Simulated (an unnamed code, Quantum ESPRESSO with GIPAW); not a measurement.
# GaPO4: from the crystal structure to its NMR spectrum

Aim: the magnetic shielding tensor of every site in GaPO4 and the field gradients at its nuclei.

Main program and level: Quantum ESPRESSO with GIPAW 8.0dev (patched build); DFT, PBEsol, plane-wave PAW (pslibrary 1.0.0 recipes), scalar-relativistic, GIPAW; a patched development version of the program.

**1. The structure**

The structure is tetragonal, space group I-4 (No. 82). Conventional cell: a = 4.899 Å, b = 4.899 Å, c = 7.415 Å, α = 90.00°, β = 90.00°, γ = 90.00°. Nearest to Ga lie 4 O at 1.83 Å. P has 4 O at 1.55 Å nearest. Nearest to O lie 1 P at 1.55 Å and 1 Ga at 1.83 Å. Farther neighbours and most contacts between anions are not listed.

The cell is a computed entry of the Materials Project; it need not be the form that is stable at ambient conditions.

This structure had its atoms relaxed beforehand (DFT, PBEsol, plane-wave PAW (pslibrary 1.0.0 recipes), Quantum ESPRESSO with GIPAW), starting from the database entry, since shieldings follow bond lengths closely.

**2. Self-consistent run**

GIPAW is a response on top of the ground state, so the wavefunctions come first. Their errors pass straight into the induced current, hence the tight threshold. No empty states are asked for: the response is solved without them. The mesh has a spacing of 0.37 Å⁻¹ at most. The PAW files were made with ld1.x from the pslibrary 1.0.0 recipes, with GIPAW reconstruction switched on.

File run_scf.py:

```python
from ase import Atoms
from ase.calculators.espresso import Espresso, EspressoProfile

atoms = Atoms(
    ['Ga', 'P', 'O', 'O', 'O', 'O'],
    cell=[
        [-2.44936891, 2.44936891, 3.70748016],
        [2.44936891, -2.44936891, 3.70748016],
        [2.44936891, 2.44936891, -3.70748016],
    ],
    scaled_positions=[
        [-0.00000000, -0.00000000, -0.00000000],
        [0.25000000, 0.75000000, 0.50000000],
        [0.99231565, 0.41363780, 0.13700959],
        [0.27662820, 0.85530606, 0.86299041],
        [0.14469394, 0.00768435, 0.42132214],
        [0.58636220, 0.72337180, 0.57867786],
    ],
    pbc=True,
)
atoms.calc = Espresso(
    profile=EspressoProfile(command='mpirun -np 4 pw.x -nk 4', pseudo_dir='./'),
    pseudopotentials={
        'Ga': 'Ga.pbesol-dn-kjpaw_psl.1.0.0-gipaw.UPF',
        'P': 'P.pbesol-n-kjpaw_psl.1.0.0-gipaw.UPF',
        'O': 'O.pbesol-n-kjpaw_psl.1.0.0-gipaw.UPF',
    },
    input_data={
        'control': {'calculation': 'scf', 'prefix': 'x', 'outdir': './tmp/'},
        'system': {'ecutwfc': 70, 'ecutrho': 420, 'nbnd': 21},
        'electrons': {'conv_thr': 1.0e-10, 'mixing_beta': 0.7, 'electron_maxstep': 100},
    },
    kpts=(5, 5, 5),
    koffset=(0, 0, 0),
)
print('energy', atoms.get_potential_energy(), 'eV')
```

ASE writes espresso.pwi from it and starts pw.x, whose log goes to espresso.pwo.

File espresso.pwi:

```
&CONTROL
   calculation      = 'scf'
   outdir           = './tmp/'
   prefix           = 'x'
   pseudo_dir       = './'
/
&SYSTEM
   nbnd             = 21
   ecutwfc          = 70
   ecutrho          = 420
   ntyp             = 3
   nat              = 6
   ibrav            = 0
/
&ELECTRONS
   electron_maxstep = 100
   conv_thr         = 1e-10
   mixing_beta      = 0.7
/
&IONS
/
&CELL
/
&FCP
/
&RISM
/
ATOMIC_SPECIES
Ga 69.723 Ga.pbesol-dn-kjpaw_psl.1.0.0-gipaw.UPF
P 30.973761998 P.pbesol-n-kjpaw_psl.1.0.0-gipaw.UPF
O 15.999 O.pbesol-n-kjpaw_psl.1.0.0-gipaw.UPF

K_POINTS automatic
5 5 5  0 0 0

CELL_PARAMETERS angstrom
-2.44936891000000 2.44936891000000 3.70748016000000
2.44936891000000 -2.44936891000000 3.70748016000000
2.44936891000000 2.44936891000000 -3.70748016000000

ATOMIC_POSITIONS angstrom
Ga 0.0000000000 0.0000000000 0.0000000000  
P 2.4493689100 0.0000000000 1.8537400800  
O -1.0818085046 1.7529825648 4.7045841851  
O 3.5311774391 0.6963863207 0.9971039880  
O 0.6963863207 1.3675603809 -0.9971039880  
O 1.7529826138 1.0818085046 2.7103761349
```

Command:

```
$ python run_scf.py
```

Log:

```text
Warning: card &CELL ignored
Warning: card &FCP ignored
Warning: card &RISM ignored
[...]
as large as its charge; the limit is 4.5
     Functions over the limit replaced by smooth ones with the moment of the charge, as mend_augmentation asks: 1
     This moves results (see INPUT_PW). Waves and levels in the save fit builds from 8.0dev_s219 on
     using ibrav=0 with symmetry is DISCOURAGED, use correct ibrav instead

     bravais-lattice index     =            0
     lattice parameter (alat)  =       9.5882  a.u.
     unit-cell volume          =     600.4044 (a.u.)^3
     number of atoms/cell      =            6
     number of atomic types    =            3
     number of electrons       =        42.00
     number of Kohn-Sham states=           21
     kinetic-energy cutoff     =      70.0000  Ry
     charge density cutoff     =     420.0000  Ry
     scf convergence threshold =      1.0E-10
     mixing beta               =       0.7000
     number of iterations used =            8  plain     mixing
     Exchange-correlation= SLA-PW-PSX-PSC
                           (   1   4  10   8   0   0   0)
[...]
Ga               13.00    69.72300     Ga( 1.00)
     P                 5.00    30.97376     P ( 1.00)
     O                 6.00    15.99900     O ( 1.00)

      4 Sym. Ops. (no inversion) found
[...]
number of k points=    21
[...]
Dense  grid:    87189 G-vectors     FFT dimensions: (  64,  64,  64)

     Smooth grid:    47609 G-vectors     FFT dimensions: (  54,  54,  54)

     Check: negative core charge=   -0.000001

     Initial potential from superposition of free atoms

     starting charge      41.9971, renormalised to      42.0000
     Starting wfcs are   29 randomized atomic wfcs

     Self-consistent Calculation

     iteration #  1     ecut=    70.00 Ry     beta= 0.70
     Davidson diagonalization with overlap
     ethr =  1.00E-02,  avg # of iterations =  2.0

     total energy              =    -493.12710242 Ry
     estimated scf accuracy    <       1.72624353 Ry

     iteration #  2     ecut=    70.00 Ry     beta= 0.70
     Davidson diagonalization with overlap
     ethr =  4.11E-03,  avg # of iterations =  6.5

     total energy              =    -494.07359153 Ry
     estimated scf accuracy    <       1.02956808 Ry

     iteration #  3     ecut=    70.00 Ry     beta= 0.70
     Davidson diagonalization with overlap
     ethr =  2.45E-03,  avg # of iterations =  2.0

     total energy              =    -493.99805592 Ry
     estimated scf accuracy    <       0.25427760 Ry

[...]
c_bands: 2 eigenvalues not converged on the other pools
[...]
c_bands: 9 eigenvalues not converged on the other pools
[...]
c_bands:  4 eigenvalues not converged
     c_bands:  1 eigenvalues not converged
     c_bands:  4 eigenvalues not converged
     c_bands: 17 eigenvalues not converged on the other pools
[...]
c_bands: 9 eigenvalues not converged on the other pools
[...]
c_bands:  1 eigenvalues not converged
     c_bands:  1 eigenvalues not converged
     c_bands: 5 eigenvalues not converged on the other pools
[...]
total energy              =    -494.37870060 Ry
[...]
iteration # 53     ecut=    70.00 Ry     beta= 0.70
     Davidson diagonalization with overlap
     ethr =  9.38E-13,  avg # of iterations =  2.3

     total energy              =    -494.37870060 Ry
     estimated scf accuracy    <          3.9E-10 Ry

     iteration # 54     ecut=    70.00 Ry     beta= 0.70
     Davidson diagonalization with overlap
     ethr =  9.22E-13,  avg # of iterations =  3.6

     End of self-consistent calculation
     [one-electron energies left out]

!    total energy              =    -494.37870060 Ry
     total all-electron energy =     -5168.679096 Ry
     estimated scf accuracy    <          2.5E-11 Ry

     The total energy is the sum of the following terms:
     one-electron contribution =    -231.87361311 Ry
     hartree contribution      =     144.71521359 Ry
     xc contribution           =     -72.40629478 Ry
     ewald contribution        =    -147.54791996 Ry
     one-center paw contrib.   =    -187.26608635 Ry

     convergence has been achieved in  54 iterations
[...]
JOB DONE.
```

The job ended after 2.2 min (4 MPI ranks of Intel Xeon Platinum 8488C (Sapphire Rapids), shared host; peak memory 0.79 GiB).

It converged in 54 cycles to an estimated accuracy of 3e-11 Ry, on 21 irreducible k-points.

**3. GIPAW: job nmr**

A uniform field breaks periodicity, so gipaw.x applies it as a wave of small q and takes the limit. It solves for the first-order states, builds the induced current and gets the field at each nucleus by Biot–Savart; the PAW spheres add what the smooth waves miss near the nuclei. pawproj makes the reconstruction use the PAW data sets' own projectors.

File nmr.in:

```
&inputgipaw
  job = 'nmr'
  prefix = 'x'
  tmp_dir = './tmp/'
  restart_mode = 'from_scratch'
  verbosity = 'low'
  q_gipaw = 0.01
  spline_ps = .true.
  conv_threshold = 1.0d-14
  use_nmr_macroscopic_shape = .false.
  pawproj(1) = .true.
  pawproj(2) = .true.
  pawproj(3) = .true.
/
```

Command:

```
$ mpirun -np 4 gipaw.x -in nmr.in > nmr.out
```

Log:

```text
[banner, memory and clock lines left out]
[a note of our patched build left out]

     Parallelizing q-star over 1 images

     IMPORTANT: XC functional enforced from input :
     Exchange-correlation= PBESOL
                           (   1   4  10   8   0   0   0)
     Any further DFT definition will be discarded
     Please, verify this is what you really want

     In Ga.pbesol-dn-kjpaw_psl.1.0.0-gipaw.UPF the largest augmentation function (projectors 3 and 5, L = 1) is 7.7 times
     as large as its charge; the limit is 4.5
     Functions over the limit replaced by smooth ones with the moment of the charge, as in the saved run: 1

     Check: negative core charge=   -0.000001
[...]
alpha_pv=     40.1031 eV

     spline_ps is .false., expect some extrapolation errors

     q-space interpolation up to    84.00 Rydberg

     GIPAW job: nmr
     NMR macroscopic correction: no
[...]
Computing the magnetic susceptibility     isolve=0    ethr=  0.1000E-13
     Starting from scratch
     k-point #    1 of    21      pool #  1    cpu time:       1.7
[...]
End of magnetic susceptibility calculation

     f-sum rule (1st term):
           -32.9480         -0.0035          0.0000
             0.0035        -32.9480         -0.0000
             0.0000          0.0000        -32.9102

     f-sum rule (2nd term):
            -0.8235          0.0035         -0.0000
            -0.0035         -0.8235         -0.0000
            -0.0000         -0.0000         -0.8614

     f-sum rule (should be   -33.7708):
           -33.7715         -0.0000         -0.0000
             0.0000        -33.7715         -0.0000
             0.0000         -0.0000        -33.7716

[... susceptibilities left out ...]
     Contributions to the NMR chemical shifts: -------------------------------

     Macroscopic shape contribution in ppm:                    0.00
             0.0000          0.0000          0.0000
             0.0000          0.0000          0.0000
             0.0000          0.0000          0.0000

     Core contribution in ppm:

     Atom  1  Ga  pos: (  0.000000  0.000000  0.000000)  core sigma:        2361.94
     Atom  2  P   pos: (  0.482741  0.000000  0.365350)  core sigma:         907.87
     Atom  3  O   pos: ( -0.213211  0.345492  0.927217)  core sigma:         270.50
     Atom  4  O   pos: (  0.695953  0.137249  0.196517)  core sigma:         270.50
     Atom  5  O   pos: (  0.137249  0.269530 -0.196517)  core sigma:         270.50
     Atom  6  O   pos: (  0.345492  0.213211  0.534182)  core sigma:         270.50

     Bare contribution in ppm:

     Atom  1  Ga  pos: (  0.000000  0.000000  0.000000)  bare sigma:        -247.17
[...]
Atom  2  P   pos: (  0.482741  0.000000  0.365350)  bare sigma:         -40.28
[...]
Atom  3  O   pos: ( -0.213211  0.345492  0.927217)  bare sigma:          51.66
[...]
Atom  4  O   pos: (  0.695953  0.137249  0.196517)  bare sigma:          51.66
[...]
Atom  5  O   pos: (  0.137249  0.269530 -0.196517)  bare sigma:          51.66
[...]
Atom  6  O   pos: (  0.345492  0.213211  0.534182)  bare sigma:          51.66
[...]
Diamagnetic contribution in ppm:

     Atom  1  Ga  pos: (  0.000000  0.000000  0.000000)  dia sigma:         252.74
[...]
Atom  2  P   pos: (  0.482741  0.000000  0.365350)  dia sigma:          -2.00
[...]
Atom  3  O   pos: ( -0.213211  0.345492  0.927217)  dia sigma:          17.90
[...]
Atom  4  O   pos: (  0.695953  0.137249  0.196517)  dia sigma:          17.90
[...]
Atom  5  O   pos: (  0.137249  0.269530 -0.196517)  dia sigma:          17.90
[...]
Atom  6  O   pos: (  0.345492  0.213211  0.534182)  dia sigma:          17.90
[...]
Paramagnetic contribution in ppm:

     Atom  1  Ga  pos: (  0.000000  0.000000  0.000000)  para sigma:       -1931.22
[...]
Atom  2  P   pos: (  0.482741  0.000000  0.365350)  para sigma:        -597.38
[...]
Atom  3  O   pos: ( -0.213211  0.345492  0.927217)  para sigma:          41.26
[...]
Atom  4  O   pos: (  0.695953  0.137249  0.196517)  para sigma:          41.26
[...]
Atom  5  O   pos: (  0.137249  0.269530 -0.196517)  para sigma:          41.26
[...]
Atom  6  O   pos: (  0.345492  0.213211  0.534182)  para sigma:          41.26
[...]
Paramagnetic US occ-occ contribution in ppm:

     Atom  1  Ga  pos: (  0.000000  0.000000  0.000000)  para_oo sigma:          -4.13
[...]
Atom  2  P   pos: (  0.482741  0.000000  0.365350)  para_oo sigma:          -6.51
[...]
Atom  3  O   pos: ( -0.213211  0.345492  0.927217)  para_oo sigma:          -0.21
[...]
Atom  4  O   pos: (  0.695953  0.137249  0.196517)  para_oo sigma:          -0.21
[...]
Atom  5  O   pos: (  0.137249  0.269530 -0.196517)  para_oo sigma:          -0.21
[...]
Atom  6  O   pos: (  0.345492  0.213211  0.534182)  para_oo sigma:          -0.21
[...]
Paramagnetic US L_R Q_R contribution in ppm:

     Atom  1  Ga  pos: (  0.000000  0.000000  0.000000)  para_lq sigma:        1128.64
[...]
Atom  2  P   pos: (  0.482741  0.000000  0.365350)  para_lq sigma:          18.64
[...]
Atom  3  O   pos: ( -0.213211  0.345492  0.927217)  para_lq sigma:        -200.04
[...]
Atom  4  O   pos: (  0.695953  0.137249  0.196517)  para_lq sigma:        -200.04
[...]
Atom  5  O   pos: (  0.137249  0.269530 -0.196517)  para_lq sigma:        -200.04
[...]
Atom  6  O   pos: (  0.345492  0.213211  0.534182)  para_lq sigma:        -200.04
[...]
Total NMR chemical shifts in ppm: ---------------------------------------
     (adopting the Simpson convention for anisotropy and asymmetry)-----------

     Atom  1  Ga  pos: (  0.000000  0.000000  0.000000)  Total sigma:        1560.79
          1567.2900        -35.8159         -0.0000
            35.8159       1567.2900         -0.0000
            -0.0000         -0.0000       1547.8045

     Ga      1    anisotropy:    -19.49    eta:    0.0000
[...]
Atom  2  P   pos: (  0.482741  0.000000  0.365350)  Total sigma:         280.33
           276.8325         30.7020         -0.0000
           -30.7020        276.8325         -0.0000
            -0.0000         -0.0000        287.3213

     P       2    anisotropy:     10.49    eta:    0.0000
[...]
Atom  3  O   pos: ( -0.213211  0.345492  0.927217)  Total sigma:         181.07
           193.2444         17.7759         33.7350
            25.9900        168.1705         24.4710
            30.1222         20.3771        181.7836

     O       3    anisotropy:     80.31    eta:    0.1105
[...]
Atom  4  O   pos: (  0.695953  0.137249  0.196517)  Total sigma:         181.07
[... its tensor is left out ...]
     Atom  5  O   pos: (  0.137249  0.269530 -0.196517)  Total sigma:         181.07
[... its tensor is left out ...]
     Atom  6  O   pos: (  0.345492  0.213211  0.534182)  Total sigma:         181.07
[... its tensor is left out ...]
```

It took 10 min on 4 MPI ranks; peak memory 0.51 GiB.

The f-sum rule is met to 8.0e-4 of 33.8 (0.002 %). Converged shieldings require that this miss be small, but a small miss does not prove them. This build smooths some augmentation functions of the files as it reads them, which, it says, moves results; by how much was not measured here.

From the symmetric part of each tensor, with principal values σ11 ≤ σ22 ≤ σ33: σ_iso is their mean, the span is σ33 − σ11 and the skew 3(σ_iso − σ22)/span. (gipaw.x prints an anisotropy in another convention.)

```tsv
site	atom no.	atoms in cell	σ_iso (ppm)	span (ppm)	skew
Ga	1	1	1561	19	-1.00
P	2	1	280.3	10.5	1.00
O	3	4	181.1	83.3	0.86
```

The macroscopic shape term is switched off. For a spherical sample the valence susceptibility of this run would add about 3 ppm to every site, a rough estimate, since the susceptibility converges slowly and lacks part of the PAW terms. Differences within the crystal don't depend on it, but shieldings of different compounds can't be compared to better than a few ppm without it.

An axis of order three or more runs through Ga and P, so two principal values coincide and the skew is ±1. In this run the largest span is that of O (site symmetry 1), with principal values 151.3, 157.3 and 234.6 ppm.

[end of part 1 of 2]

[Banner, clock, file and message-heading lines were taken out of the pw.x and gipaw.x logs.]

[Logs are printed without paths, hosts, clocks, repeated set-up lines and the standing remarks that a program may print on its own settings, such as how far it seeks lower states.]

[Hosts, paths, dates, database ids (printed as entryN), source tags and the programs' standing remarks are cut or masked in the printed files.]

[Where no reference line passes its bar on scatter, no shift is given, so a measured shift of this compound may stand uncompared.]
